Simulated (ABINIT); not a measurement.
# Calcium: heat capacity C_V against temperature, fitted and tested on a withheld row

System: Calcium, 1 Ca in the cell, space group Fm-3m. Cell as run: a = 3.859, b = 3.859, c = 3.859 Å, angles 60.0, 60.0, 60.0°, 1 atoms. From the study “Calcium (Fm-3m): phonons and their coupling to the electrons”.

Method: DFT PBEsol, scalar-relativistic, plane waves, PseudoDojo norm-conserving pseudopotentials (ABINIT 10.8.3). Settings shared by all rows: cutoff 28 Ha, 8×8×8 k-mesh, nonlocal form Legendre, Gaussian occupations, smearing width 0.01 Ha, 4×4×4 q-mesh, DOS mesh 14×14×14. These meshes don't fix the electron-phonon coupling of Calcium (Fm-3m): λ on the q mesh runs from 0.11 to 0.19 with the way of summing, weak coupling throughout. The base run prints -0.38 GPa, mostly the error of a finite basis; the relaxation, with a smoothed and higher cutoff, had brought the cell to rest. These are harmonic frequencies at zero temperature: anharmonic shifts and linewidths and thermal expansion are left out.

Harmonic thermodynamic functions per atom, summed over the density of states scaled to three modes an atom; melting is ignored.

Results; the value marked ? is withheld:

```
temperature (K)  heat capacity C_V (J/mol-atom/K)
              0                              0.00
             50                             11.27
            100                             19.83
            200                             23.50
            300                             24.28
            400                             24.57
            500                             24.70
            600                             24.78
            700                             24.82
            800                             24.85
            900                             24.87
           1000                                 ?
```

Fit the rows given and predict the heat capacity C_V at temperature = 1000 K.

**Law.** At high temperature the harmonic heat capacity approaches 3R as C_V = 3R (1 − Θ²/20T² + b/T⁴), a parabola in 1/T², with Θ the second-moment Debye temperature. Only rows above 0.85 × 3R are used. In symbols, C_V = c0 + c1 w + c2 w², w = 10⁴/T², with heat capacity C_V in J/mol-atom/K.

**Fit.** Least squares on 8 rows gives c0 = 24.9461, c1 = -6.1439 and c2 = 1.4366.

```
temperature (K)         w  computed     fit  computed − fit
            200      0.25     23.50  23.500           0.000
            300   0.11111     24.28  24.281          -0.001
            400    0.0625     24.57  24.568           0.002
            500      0.04     24.70  24.703          -0.003
            600  0.027778     24.78  24.777           0.003
            700  0.020408     24.82  24.821          -0.001
            800  0.015625     24.85  24.850           0.000
            900  0.012346     24.87  24.870           0.000
```

The intercept, 24.95, stands against 3R = 24.94 J/(mol K). From the linear term, Θ = √(−20 × 10⁴ c1 / c0) = 222 K.

**Prediction.** At temperature = 1000 K, w = 0.01, so the law predicts 24.885 J/mol-atom/K. The computed value is 24.88 J/mol-atom/K, within one unit of its last digit of the prediction. The row lies beyond the fitted rows, so this is an extrapolation. The miss is of the size of the rounding of the printed values.

Measured cost of this study's runs, whether or not they are used above (ABINIT, PBEsol, Ca, 1 atom, k-mesh 8×8×8, cutoff 28 Ha), on shared hosts:

| run | q-mesh | hardware | wall time |
| --- | --- | --- | --- |
| single point | – | 4 MPI ranks of Arm Neoverse V1 | 7.6 s |
| phonons by linear response | 4×4×4 | 4 MPI ranks of Arm Neoverse V1 | 17 min |
| phonon density of states | 4×4×4 | 1 thread of Arm Neoverse V1 | 0.57 s |

Each time is that of one step. Some steps read the files of earlier runs, which need not all be listed here.

[Host names and launcher messages were left out of these logs when they were recorded.]

[Logs are printed without paths, hosts, clocks, repeated set-up lines and the standing remarks that a program may print on its own settings, such as how far it seeks lower states.]

[Hosts, paths, dates, database ids (printed as entryN), source tags and the programs' standing remarks are cut or masked in the printed files.]
